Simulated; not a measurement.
**V_Cu in AlCuCl4 (P-42c), charge 0**

Wanted: the geometry of V_Cu at charge 0 in AlCuCl4 (P-42c), and the states that it brings. We take a cell of 48 host atoms with 1 Cu taken out.

Program: an electronic-structure code. Level of theory: plane-wave PAW DFT, PBEsol and LDA; relaxation and single points of a defect supercell. Results are calculated unless marked as measured.

### 1. Set-up

The cell holds 47 atoms: 8 Al, 7 Cu and 32 Cl. Cell: a = 12.498 Å, b = 12.498 Å, c = 12.498 Å, α = 128.7°, β = 128.7°, γ = 75.6°. It derives from AlCuCl4 (space group P-42c). Nearest the centre at fractional (0.250, 0.750, 0.500): Cl25 at 2.29 Å, Cl45 at 2.29 Å, Cl33 at 2.29 Å, Cl29 at 2.29 Å, Al2 at 3.66 Å, Al6 at 3.66 Å, Al4 at 3.66 Å, Al5 at 3.66 Å.

Screening for the image-charge correction: ε∞ = (3.12, 3.12, 3.28), ε0 = (4.27, 4.27, 5.45), computed on the host (DFPT, PBEsol).

The cell's shortest repeat is 10.8 Å.

Spin is on, and the cell's moment is fixed at 1 μB.

### 2. Relaxation, PBEsol

Random displacements of about 0.08 Å break the site symmetry at the start, so that the relaxation can reach a distorted minimum if there is one. Forces are taken at the zone centre alone. The electron count is odd, so at least one spin is unpaired; this run locks the moment at 1 μB.

The input, q0_M1.relax/input.yaml:

```yaml
crystal:
  lattice:
    - [-5.41419251, 5.41419251, 9.87823215]
    - [5.41419251, -5.41419251, 9.87823215]
    - [5.41419251, 5.41419251, -9.87823215]
  atoms:
    - { symbol: Al, position: [0.375, 0.125, 0.25] }
    - { symbol: Al, position: [0.375, 0.625, 0.75] }
    - { symbol: Al, position: [0.875, 0.125, 0.75] }
    - { symbol: Al, position: [0.875, 0.625, 0.25] }
    - { symbol: Al, position: [0.375, 0.125, 0.75] }
    - { symbol: Al, position: [0.375, 0.625, 0.25] }
    - { symbol: Al, position: [0.875, 0.125, 0.25] }
    - { symbol: Al, position: [0.875, 0.625, 0.75] }
    - { symbol: Cu, position: [0.0, 0.0, 0.0] }
    - { symbol: Cu, position: [0.0, 0.5, 0.5] }
    - { symbol: Cu, position: [0.5, 0.0, 0.5] }
    - { symbol: Cu, position: [0.5, 0.5, 0.0] }
    - { symbol: Cu, position: [0.25, 0.25, 0.0] }
    - { symbol: Cu, position: [0.25, 0.75, 0.5] }
    - { symbol: Cu, position: [0.75, 0.25, 0.5] }
    - { symbol: Cu, position: [0.75, 0.75, 0.0] }
    - { symbol: Cl, position: [0.05372254, 0.07143163, 0.25116377] }
    - { symbol: Cl, position: [0.05372254, 0.57143163, 0.75116377] }
    - { symbol: Cl, position: [0.55372254, 0.07143163, 0.75116377] }
    - { symbol: Cl, position: [0.55372254, 0.57143163, 0.25116377] }
    - { symbol: Cl, position: [0.32026786, 0.30255876, 0.74883623] }
    - { symbol: Cl, position: [0.32026786, 0.80255876, 0.24883623] }
    - { symbol: Cl, position: [0.82026786, 0.30255876, 0.24883623] }
    - { symbol: Cl, position: [0.82026786, 0.80255876, 0.74883623] }
    - { symbol: Cl, position: [0.32143163, 0.30372254, 0.25116377] }
    - { symbol: Cl, position: [0.32143163, 0.80372254, 0.75116377] }
    - { symbol: Cl, position: [0.82143163, 0.30372254, 0.75116377] }
    - { symbol: Cl, position: [0.82143163, 0.80372254, 0.25116377] }
    - { symbol: Cl, position: [0.19627746, 0.44744124, 0.0177091] }
    - { symbol: Cl, position: [0.19627746, 0.94744124, 0.5177091] }
    - { symbol: Cl, position: [0.69627746, 0.44744124, 0.5177091] }
    - { symbol: Cl, position: [0.69627746, 0.94744124, 0.0177091] }
    - { symbol: Cl, position: [0.42973214, 0.17856837, 0.9822909] }
    - { symbol: Cl, position: [0.42973214, 0.67856837, 0.4822909] }
    - { symbol: Cl, position: [0.92973214, 0.17856837, 0.4822909] }
    - { symbol: Cl, position: [0.92973214, 0.67856837, 0.9822909] }
    - { symbol: Cl, position: [0.42856837, 0.17973214, 0.4822909] }
    - { symbol: Cl, position: [0.42856837, 0.67973214, 0.9822909] }
    - { symbol: Cl, position: [0.92856837, 0.17973214, 0.9822909] }
    - { symbol: Cl, position: [0.92856837, 0.67973214, 0.4822909] }
    - { symbol: Cl, position: [0.19744124, 0.44627746, 0.5177091] }
    - { symbol: Cl, position: [0.19744124, 0.94627746, 0.0177091] }
    - { symbol: Cl, position: [0.69744124, 0.44627746, 0.0177091] }
    - { symbol: Cl, position: [0.69744124, 0.94627746, 0.5177091] }
    - { symbol: Cl, position: [0.05255876, 0.07026786, 0.74883623] }
    - { symbol: Cl, position: [0.05255876, 0.57026786, 0.24883623] }
    - { symbol: Cl, position: [0.55255876, 0.07026786, 0.24883623] }
    - { symbol: Cl, position: [0.55255876, 0.57026786, 0.74883623] }
  supercell: [1, 1, 1]
  defects: [{ vacancy: 13 }]
basis:
  ecutwfc: 420
  xc_grid: 2
hamiltonian:
  xc: pbesol
kpoints:
  mp_grid: { grid: [1, 1, 1] }
magnetization:
  spin_polarized: true
  initial_magnetization: 1
  spin_locking: { lock_magnetization: hard }
scf:
  occupations: { method: fixed }
  max_iter: 100
output:
  forces: true
  charged_corrections: { epsilon: [3.12, 3.12, 3.28], static_epsilon: [4.27, 4.27, 5.45] }
relax:
  f_tol: 0.03
  max_steps: 80
  random_displacement: { amplitude: 0.08, seed: 4622 }
checkpoint:
  write: "../q0_M1.relax.run"
  compress: false
  write_wavefunctions: true
  write_every: 100000
```

On the command line:

```sh
dft run input.yaml --threads 4 --pin off --max-ram 6594MiB --backend cpu --events-out ev --progress --plain --runs-dir out
```

Numbers of over 12 decimals in the logs are rounded to 6 here.

The log of the run:

```text
[... repeated set-up lines and file paths are left out, and long positions are rounded to six places ...]
Engine: dft, aarch64-unknown-linux-gnu
Pseudopotentials: kind: paw
Pseudopotential: Al, paw, valence charge 3, recommended cutoff 420 eV (normal), Al.paw
Pseudopotential: Cu, paw, valence charge 19, recommended cutoff 420 eV (normal), Cu.paw
Pseudopotential: Cl, paw, valence charge 7, recommended cutoff 420 eV (normal), Cl.paw
Functional definition: PBEsol
  exchange = pbesol_x
  correlation = pbesol_c
Crystal: 47 atoms, lattice volume = 1158.261 Å³
Basis set: ecut = 420 eV, 22517 PW (Γ), exchange–correlation on 180×180×180 points (8 copies of the dense FFT grid, shifted against one another)
Bands: 238, of which v1, the nominal top of the filled ones, is band 191 counted from 1 (190 counted from 0)
Symmetry: 1 space group operations
k-points: 1
Non-local potential: Al, projectors of the file, l = 0: 2, l = 1: 2, l = 2: 1
Non-local potential: Cu, projectors of the file, l = 0: 3, l = 1: 2, l = 2: 3, l = 3: 1
Non-local potential: Cl, projectors of the file, l = 0: 2, l = 1: 2, l = 2: 2
PAW form: soft (Blöchl's): semilocal exchange-correlation on the pseudo side does not see the compensation charge
PAW frozen core: Al, regenerated for the run's functional, and the local potential with it (the file was generated under x = pbe(κ = 0.804, μ = 0.219515), c = pbe(β = 0.066725))
PAW frozen core: Cu, regenerated for the run's functional, and the local potential with it (the file was generated under x = pbe(κ = 0.804, μ = 0.219515), c = pbe(β = 0.066725))
PAW frozen core: Cl, regenerated for the run's functional, and the local potential with it (the file was generated under x = pbe(κ = 0.804, μ = 0.219515), c = pbe(β = 0.066725))
PAW one-centre angular grid: Al, 110 points (default); XC on 64 Gauss nodes
PAW one-centre angular grid: Cu, 590 points (default); XC on 64 Gauss nodes
PAW one-centre angular grid: Cl, 110 points (default); XC on 64 Gauss nodes
Initial density: superposition of atomic densities (chi_scale 0.1, normalization cell, long waves kept (reshape's long-wave potential 0.47 eV rms))
Starting moments: Σ|m| = 1 μB on 47 of 47 sites
Initial wavefunctions: pseudopotential atomic-orbital guess
Functional: x = pbesol(κ = 0.804, μ = 0.123457), c = pbesol(β = 0.046)
SCF iter   1: F=—  HF=-84352.658024 eV  |F-HF|=—  |Δ(HF+E_count)|=         —  Δρ=5.07e-2 (↑4.85e-2 ↓5.07e-2)  dr2=1.23e2  dr2_m=2.40e-1  M=1.000 μB ∫|m|=1.036 μB  β_m=0.30  ethr=3.10e-3  ⟨swp⟩=5.0  Hψ=1496  notcnv=0  defer=88
preconditioner: auto → Resta (q_TF=auto, 2.267 Å⁻¹)  ε∞=3.6  [insulator: Δε(μ)=0.116 eV  Ē_g=12.112 eV  n_scr=226 (ndim 8)  ℏωp=19.7 eV  f_vac=0.041  ε∞_Penn≈3.6]
spin=Collinear: Resta preconditioning applied to the charge; magnetization (m = ρ↑ − ρ↓) channel mixes plain (no charge-response kernel on spin).
SCF iter   2: F=—  HF=-84322.783266 eV  |F-HF|=—  |Δ(HF+E_count)|=    2.99e1  Δρ=1.70e-2 (↑1.45e-2 ↓1.70e-2)  dr2=2.41e1  dr2_m=1.78e-1  M=1.000 μB ∫|m|=1.045 μB  β_m=0.35  ethr=3.10e-3  ⟨swp⟩=3.5  Hψ=1011  notcnv=0  defer=91
SCF iter   3: F=—  HF=-84316.908014 eV  |F-HF|=—  |Δ(HF+E_count)|=    5.88e0  Δρ=1.51e-2 (↑7.30e-3 ↓1.51e-2)  dr2=5.16e0  dr2_m=4.70e-1  M=1.000 μB ∫|m|=1.084 μB  β_m=0.43  ethr=3.10e-3  ⟨swp⟩=4.0  Hψ=797  notcnv=0  defer=91
SCF iter   4: F=—  HF=-84316.778640 eV  |F-HF|=—  |Δ(HF+E_count)|=   1.29e-1  Δρ=1.52e-2 (↑6.81e-3 ↓1.52e-2)  dr2=4.49e0  dr2_m=3.39e-1  M=1.000 μB ∫|m|=1.086 μB  β_m=0.41  ethr=1.35e-3  ⟨swp⟩=2.0  Hψ=900  notcnv=0  defer=88
SCF iter   5: F=—  HF=-84316.490824 eV  |F-HF|=—  |Δ(HF+E_count)|=   2.88e-1  Δρ=1.21e-2 (↑4.30e-3 ↓1.21e-2)  dr2=2.40e0  dr2_m=2.32e-1  M=1.000 μB ∫|m|=1.088 μB  β_m=0.40  ethr=1.18e-3  ⟨swp⟩=3.0  Hψ=780  notcnv=0  defer=91
SCF iter   6: F=—  HF=-84316.647972 eV  |F-HF|=—  |Δ(HF+E_count)|=   1.57e-1  Δρ=1.53e-2 (↑4.40e-3 ↓1.53e-2)  dr2=3.56e0  dr2_m=3.91e-1  M=1.000 μB ∫|m|=1.092 μB  β_m=0.33  ethr=6.29e-4  ⟨swp⟩=2.0  Hψ=592  notcnv=0  defer=91
SCF iter   7: F=—  HF=-84316.635807 eV  |F-HF|=—  |Δ(HF+E_count)|=   1.22e-2  Δρ=1.18e-2 (↑2.37e-3 ↓1.18e-2)  dr2=1.86e0  dr2_m=3.30e-1  M=1.000 μB ∫|m|=1.097 μB  β_m=0.35  ethr=6.29e-4  ⟨swp⟩=2.5  Hψ=476  notcnv=0  defer=91
SCF iter   8: F=—  HF=-84316.878161 eV  |F-HF|=—  |Δ(HF+E_count)|=   2.42e-1  Δρ=2.42e-2 (↑3.16e-3 ↓2.42e-2)  dr2=8.11e0  dr2_m=1.29e0  M=1.000 μB ∫|m|=1.123 μB  β_m=0.16  ethr=4.89e-4  ⟨swp⟩=2.0  Hψ=582  notcnv=0  defer=91  recentre
SCF iter   9: F=—  HF=-84316.673306 eV  |F-HF|=—  |Δ(HF+E_count)|=   2.05e-1  Δρ=1.30e-2 (↑1.62e-3 ↓1.30e-2)  dr2=2.33e0  dr2_m=3.94e-1  M=1.000 μB ∫|m|=1.099 μB  β_m=0.17  ethr=4.89e-4  ⟨swp⟩=2.5  Hψ=763  notcnv=0  defer=91
SCF iter  10: F=—  HF=-84316.623888 eV  |F-HF|=—  |Δ(HF+E_count)|=   4.94e-2  Δρ=1.12e-2 (↑1.61e-3 ↓1.12e-2)  dr2=1.70e0  dr2_m=3.00e-1  M=1.000 μB ∫|m|=1.092 μB  β_m=0.13  ethr=4.89e-4  ⟨swp⟩=1.5  Hψ=511  notcnv=0  defer=88
SCF iter  11: F=—  HF=-84316.676959 eV  |F-HF|=—  |Δ(HF+E_count)|=   5.31e-2  Δρ=1.83e-2 (↑1.97e-3 ↓1.83e-2)  dr2=4.65e0  dr2_m=7.46e-1  M=1.000 μB ∫|m|=1.113 μB  β_m=0.11  ethr=4.46e-4  ⟨swp⟩=1.5  Hψ=396  notcnv=0  defer=81  recentre
SCF iter  12: F=—  HF=-84316.610475 eV  |F-HF|=—  |Δ(HF+E_count)|=   6.65e-2  Δρ=7.01e-3 (↑8.43e-4 ↓7.01e-3)  dr2=6.63e-1  dr2_m=1.22e-1  M=1.000 μB ∫|m|=1.088 μB  β_m=0.24  ethr=4.46e-4  ⟨swp⟩=2.0  Hψ=474  notcnv=0  defer=90
SCF iter  13: F=—  HF=-84316.619591 eV  |F-HF|=—  |Δ(HF+E_count)|=   9.12e-3  Δρ=1.06e-2 (↑8.00e-4 ↓1.06e-2)  dr2=1.45e0  dr2_m=2.82e-1  M=1.000 μB ∫|m|=1.097 μB  β_m=0.16  ethr=1.74e-4  ⟨swp⟩=2.0  Hψ=549  notcnv=0  defer=91
SCF iter  14: F=—  HF=-84316.580824 eV  |F-HF|=—  |Δ(HF+E_count)|=   3.88e-2  Δρ=4.18e-3 (↑5.45e-4 ↓4.18e-3)  dr2=2.18e-1  dr2_m=4.96e-2  M=1.000 μB ∫|m|=1.082 μB  β_m=0.58  ethr=1.74e-4  ⟨swp⟩=1.5  Hψ=396  notcnv=0  defer=81
SCF iter  15: F=—  HF=-84316.605749 eV  |F-HF|=—  |Δ(HF+E_count)|=   2.49e-2  Δρ=7.94e-3 (↑8.28e-4 ↓7.94e-3)  dr2=8.35e-1  dr2_m=1.47e-1  M=1.000 μB ∫|m|=1.092 μB  β_m=0.33  ethr=5.72e-5  ⟨swp⟩=2.5  Hψ=474  notcnv=0  defer=91  recentre
SCF iter  16: F=—  HF=-84316.597217 eV  |F-HF|=—  |Δ(HF+E_count)|=   8.53e-3  Δρ=7.37e-3 (↑6.43e-4 ↓7.37e-3)  dr2=7.42e-1  dr2_m=1.30e-1  M=1.000 μB ∫|m|=1.091 μB  β_m=0.23  ethr=5.72e-5  ⟨swp⟩=2.5  Hψ=676  notcnv=0  defer=91
SCF iter  17: F=—  HF=-84316.597070 eV  |F-HF|=—  |Δ(HF+E_count)|=   1.47e-4  Δρ=9.17e-3 (↑3.52e-4 ↓9.17e-3)  dr2=1.12e0  dr2_m=2.12e-1  M=1.000 μB ∫|m|=1.095 μB  β_m=0.24  ethr=5.72e-5  ⟨swp⟩=2.0  Hψ=488  notcnv=0  defer=91
[...]
SCF iter  30: F=—  HF=-84316.579318 eV  |F-HF|=—  |Δ(HF+E_count)|=   4.07e-7  Δρ=1.21e-5 (↑5.65e-6 ↓1.21e-5)  dr2=2.08e-6  dr2_m=5.85e-7  M=1.000 μB ∫|m|=1.085 μB  β_m=0.27  ethr=5.91e-9  ⟨swp⟩=2.0  Hψ=1089  notcnv=0
SCF iter  31: F=—  HF=-84316.579319 eV  |F-HF|=—  |Δ(HF+E_count)|=   9.00e-7  Δρ=1.61e-5 (↑3.94e-6 ↓1.61e-5)  dr2=3.53e-6  dr2_m=7.24e-7  M=1.000 μB ∫|m|=1.085 μB  β_m=0.27  ethr=5.45e-10  ⟨swp⟩=2.0  Hψ=865  notcnv=0
SCF iter  32: F=—  HF=-84316.579320 eV  |F-HF|=—  |Δ(HF+E_count)|=   9.06e-7  Δρ=3.67e-5 (↑5.27e-6 ↓3.67e-5)  dr2=1.91e-5  dr2_m=2.83e-6  M=1.000 μB ∫|m|=1.085 μB  β_m=0.18  ethr=5.45e-10  ⟨swp⟩=3.0  Hψ=907  notcnv=0  recentre
SCF iter  33: F=—  HF=-84316.579320 eV  |F-HF|=—  |Δ(HF+E_count)|=   2.94e-7  Δρ=1.18e-5 (↑2.24e-6 ↓1.18e-5)  dr2=2.09e-6  dr2_m=3.18e-7  M=1.000 μB ∫|m|=1.085 μB  β_m=0.14  ethr=5.45e-10  ⟨swp⟩=3.0  Hψ=907  notcnv=0
SCF iter  34: F=-84316.579319 eV  HF=-84316.579320 eV  |F-HF|=4.65e-7  |Δ(HF+E_count)|=   2.11e-7  Δρ=7.24e-6 (↑9.37e-7 ↓7.24e-6)  dr2=7.13e-7  dr2_m=1.36e-7  M=1.000 μB ∫|m|=1.085 μB  ethr=5.45e-10  ⟨swp⟩=2.0  Hψ=865  notcnv=0
SCF 1 converged in 34 iterations: F = -84316.579319 eV  dr2 = 7.13e-7
  greatest PAW one-centre occupation: 1.000 electrons in one spin orbital (limit 2), on the Cu atom at site 12 (counted from 0), in its partial waves of l = 0
relax step   1: F+E_penalty+E_count = -84316.57931934 eV  Δ(F+E_penalty+E_count) = +0.000e0 eV  max|allowed force component| = 2.358e0 eV/Å  Δτ_max = 0.0000 Å  (34 SCF iters, dr2 threshold 2.25e-5 eV, accepted)
[... the SCF cycles and remarks between the steps are left out from here to the last step ...]
relax step   2: F+E_penalty+E_count = -84317.79362015 eV  Δ(F+E_penalty+E_count) = -1.214e0 eV  max|allowed force component| = 9.932e-1 eV/Å  Δτ_max = 0.1447 Å  (23 SCF iters, dr2 threshold 1.00e-4 eV, accepted)
relax step   3: F+E_penalty+E_count = -84318.00612812 eV  Δ(F+E_penalty+E_count) = -2.125e-1 eV  max|allowed force component| = 1.955e-1 eV/Å  Δτ_max = 0.0979 Å  (20 SCF iters, dr2 threshold 6.17e-5 eV, accepted)
relax step   4: F+E_penalty+E_count = -84318.05935549 eV  Δ(F+E_penalty+E_count) = -5.323e-2 eV  max|allowed force component| = 1.752e-2 eV/Å  Δτ_max = 0.1069 Å  (26 SCF iters, dr2 threshold 2.39e-6 eV, accepted)
iter 1 solved again at ethr=1.22e-11 eV; its pass at ethr=3.10e-3 eV (dr2=4.66e-8 eV) is discarded
SCF iter   1: F=—  HF=-84318.059356 eV  |F-HF|=—  |Δ(HF+E_count)|=         —  Δρ=1.72e-6 (↑4.81e-7 ↓1.72e-6)  dr2=4.74e-8  dr2_m=7.53e-9  M=1.000 μB ∫|m|=1.081 μB  β_m=0.30  ethr=1.22e-11  ⟨swp⟩=1.0  Hψ=1166  notcnv=0  defer=78
SCF iter   2: F=—  HF=-84318.059356 eV  |F-HF|=—  |Δ(HF+E_count)|=   3.06e-8  Δρ=9.62e-6 (↑7.68e-7 ↓9.62e-6)  dr2=1.26e-6  dr2_m=2.15e-7  M=1.000 μB ∫|m|=1.081 μB  β_m=0.18  ethr=1.22e-11  ⟨swp⟩=3.0  Hψ=1151  notcnv=0  recentre
iter 3 did not close the SCF: its close was put off for a magnetic moment that had not settled (scf_convergence_deferred on its scf_iter line)
SCF iter   3: F=-84318.059356 eV  HF=-84318.059356 eV  |F-HF|=3.32e-9  |Δ(HF+E_count)|=   3.01e-8  Δρ=7.22e-7 (↑3.89e-7 ↓7.22e-7)  dr2=1.23e-8  dr2_m=1.34e-9  M=1.000 μB ∫|m|=1.081 μB  β_m=0.21  ethr=1.22e-11  ⟨swp⟩=2.0  Hψ=1248  notcnv=0
iter 4 did not close the SCF: its close was put off for a magnetic moment that had not settled (scf_convergence_deferred on its scf_iter line)
SCF iter   4: F=-84318.059356 eV  HF=-84318.059356 eV  |F-HF|=1.91e-8  |Δ(HF+E_count)|=   2.36e-9  Δρ=1.32e-6 (↑3.13e-7 ↓1.32e-6)  dr2=2.62e-8  dr2_m=3.67e-9  M=1.000 μB ∫|m|=1.081 μB  β_m=0.16  ethr=3.24e-12  ⟨swp⟩=1.0  Hψ=951  notcnv=0  recentre
SCF iter   5: F=-84318.059356 eV  HF=-84318.059356 eV  |F-HF|=1.83e-9  |Δ(HF+E_count)|=   1.95e-9  Δρ=4.06e-7 (↑1.14e-7 ↓4.06e-7)  dr2=2.87e-9  dr2_m=3.06e-10  M=1.000 μB ∫|m|=1.081 μB  ethr=3.24e-12  ⟨swp⟩=1.0  Hψ=951  notcnv=0
SCF 5 converged in 5 iterations: F = -84318.059356 eV  dr2 = 2.87e-9
relax step   5: F+E_penalty+E_count = -84318.05935553 eV  Δ(F+E_penalty+E_count) = -3.849e-8 eV  max|allowed force component| = 1.752e-2 eV/Å  Δτ_max = 0.0000 Å  (5 SCF iters, accepted)
NSCF: frozen V_eff on 1 k-points
the band table was solved once a step of the walk had ended and its energy, with any forces and stress, was formed, with the checks that follow a solve (2248 applications of the Hamiltonian). They found nothing against the state; [...]
SCF converged after 5 iterations
Magnetization: 1.0000 μB (191.0000 up, 190.0000 down)
Absolute magnetization: 1.0665 μB (∫|ρ↑−ρ↓|, with the PAW one-centre terms)
Spin contamination: 0.0006 ħ² per cell (⟨S²⟩ above its minimum at these occupations)
Per-site moments (μB) at R_I (Å): [(-0.000304936, 0.890069), (-0.000201926, 0.862761), (-0.000308673, 0.889837), [... 44 left out ...]
Free energy (F): -84318.059356 eV
Harris-Foulkes:  -84318.059356 eV  (|F-HF|=1.83e-9)
Internal energy: -84318.059356 eV  (E = F + TS)
E sigma→0 (E₀):  -84318.059356 eV
Fermi energy:    2.860157 (↑ 2.775979, ↓ 2.860157) eV
--- Per-component energies (eV) ---
  E_band       = -4972.141039
  E_kinetic    = 7440.027763
  E_local      = -58872.278353  (includes V_loc(G=0)·N_el)
  E_nonlocal   = 3849.677644
  E_hartree    = 25372.903753
  E_xc         = -4305.013952
  E_vxc        = -4892.461710  (∫ρ·V_xc dr)
  E_paw        = -35644.478027  (= ΣΔE_a)
  E_vpaw       = -3242.920143  (= ΣTr[D̂ρ^β])
  E_aug_tail   = 0.004660  (compensation charges beyond the density's cutoff)
  E_ewald      = -22163.009200
  E_core_change = 4.106355  (= ΣΔE_core)
  E_smearing   = -0.000000  (= −TS)
  E_closure    = 0.000000  (closes the sum)
  Σ components = -84318.059356   (vs F -84318.059356, Δ=0.00e0)
--- Forces (eV/Å), atoms counted from 1 ---
  atom   1  Al    -0.00789249    -0.00551496    -0.00467713
  atom   2  Al     0.01596032     0.01751647    -0.00398669
  [... 1 atom left out ...]
  atom   4  Al    -0.01021794    -0.01741602    -0.00026784
  atom   5  Al     0.01423693    -0.00079433     0.00358078
  atom   6  Al    -0.01595513     0.00095028    -0.00069120
  [... 14 atoms left out ...]
  atom  21  Cl     0.00247692    -0.00346996    -0.00050568
  [... 3 atoms left out ...]
  atom  25  Cl    -0.00083363    -0.00190243    -0.00146679
  [... 3 atoms left out ...]
  atom  29  Cl    -0.00739929     0.00163155    -0.00378704
  [... 3 atoms left out ...]
  atom  33  Cl     0.00510496    -0.00381178    -0.00056009
  [... 6 atoms left out ...]
  atom  40  Cl    -0.00493627    -0.00149354     0.00213736
  [... 4 atoms left out ...]
  atom  45  Cl     0.00686445    -0.00563952    -0.00053289
  [... 2 atoms left out ...]
  max |Σ_I F_I| component: 1.12e-5 eV/Å
--- Band table (eV) ---
  k-point 0 ↑: bands = ["-107.5053", "-107.4713", "-107.4660", "-107.4616", [... 230 left out ...] "10.0654", "10.1195", "10.1356", "10.2374"]
  k-point 0 ↓: bands = ["-107.3420", "-107.3369", "-107.3356", "-107.3308", [... 230 left out ...] "10.0709", "10.1257", "10.1407", "10.2411"]
--- Relaxed structure (5 steps of the walk, 5 accepted, 0 SCFs on fresh bases) ---
  F+E_penalty+E_count = -84318.05935553 eV   max|allowed force component| = 1.752e-2 eV/Å
  atoms:
    - { symbol: Al, position: [0.374564, 0.124432, 0.247043] }
    - { symbol: Al, position: [0.371916, 0.633669, 0.754378] }
    [... 1 atom left out ...]
    - { symbol: Al, position: [0.879411, 0.617876, 0.246023] }
    - { symbol: Al, position: [0.366647, 0.121577, 0.738220] }
    - { symbol: Al, position: [0.383204, 0.627702, 0.261387] }
    [... 14 atoms left out ...]
    - { symbol: Cl, position: [0.326159, 0.799947, 0.246163] }
    [... 3 atoms left out ...]
    - { symbol: Cl, position: [0.319862, 0.807925, 0.758043] }
    [... 3 atoms left out ...]
    - { symbol: Cl, position: [0.191801, 0.951764, 0.511197] }
    [... 3 atoms left out ...]
    - { symbol: Cl, position: [0.439989, 0.679834, 0.488208] }
    [... 6 atoms left out ...]
    - { symbol: Cl, position: [0.199587, 0.446280, 0.525420] }
    [... 4 atoms left out ...]
    - { symbol: Cl, position: [0.049941, 0.561101, 0.242316] }
    [... 2 atoms left out ...]
```

It took 2.3 min on 4 threads of Arm Neoverse V2, shared host; peak memory 2.1 GiB.

The steps of the relaxation:

```
step  energy less that of the first step (eV)  largest force component (eV/Å)
   1                                   0.0000                          2.3584
   2                                  -1.2143                          0.9932
   3                                  -1.4268                          0.1955
   4                                  -1.4800                          0.0175
   5                                  -1.4800                          0.0175
```

The atoms that moved most (Å, from the sites as typed, ahead of the random displacement, the mean shift of all atoms taken out):

```
atom      dx      dy      dz  length
Cl29   0.011  -0.082   0.059   0.102
Cl33  -0.018   0.082   0.051   0.098
 Al6   0.031   0.092  -0.009   0.098
 Al5  -0.038  -0.090  -0.004   0.097
 Al2   0.086  -0.039   0.008   0.095
 Al4  -0.085   0.042   0.008   0.095
Cl45  -0.072   0.001  -0.056   0.091
Cl21  -0.061   0.032   0.055   0.088
```

The largest force component ends at 0.0175 eV/Å, within the tolerance of 0.03 eV/Å. The energy fell by 1.48 eV, counted from the randomly displaced start.

The atoms nearest to the centre after the run:

```
atom  distance (Å)
Cl25         2.360
Cl45         2.363
Cl33         2.380
Cl29         2.383
 Al4         3.627
 Al2         3.628
 Al5         3.638
 Al6         3.639
```

(Part 1 of 2 ends here.)

[Logs are printed without paths, hosts, clocks, repeated set-up lines and the standing remarks that a program may print on its own settings, such as how far it seeks lower states.]

[Hosts, paths, dates, database ids (printed as entryN), source tags and the programs' standing remarks are cut or masked in the printed files.]

[A defect's name tells the site on which it was built; relaxed atoms can leave that site.]

[For some hosts the program warned that the k-mesh of the response run may be too coarse for force constants and the static dielectric constant; such warnings are not shown here.]
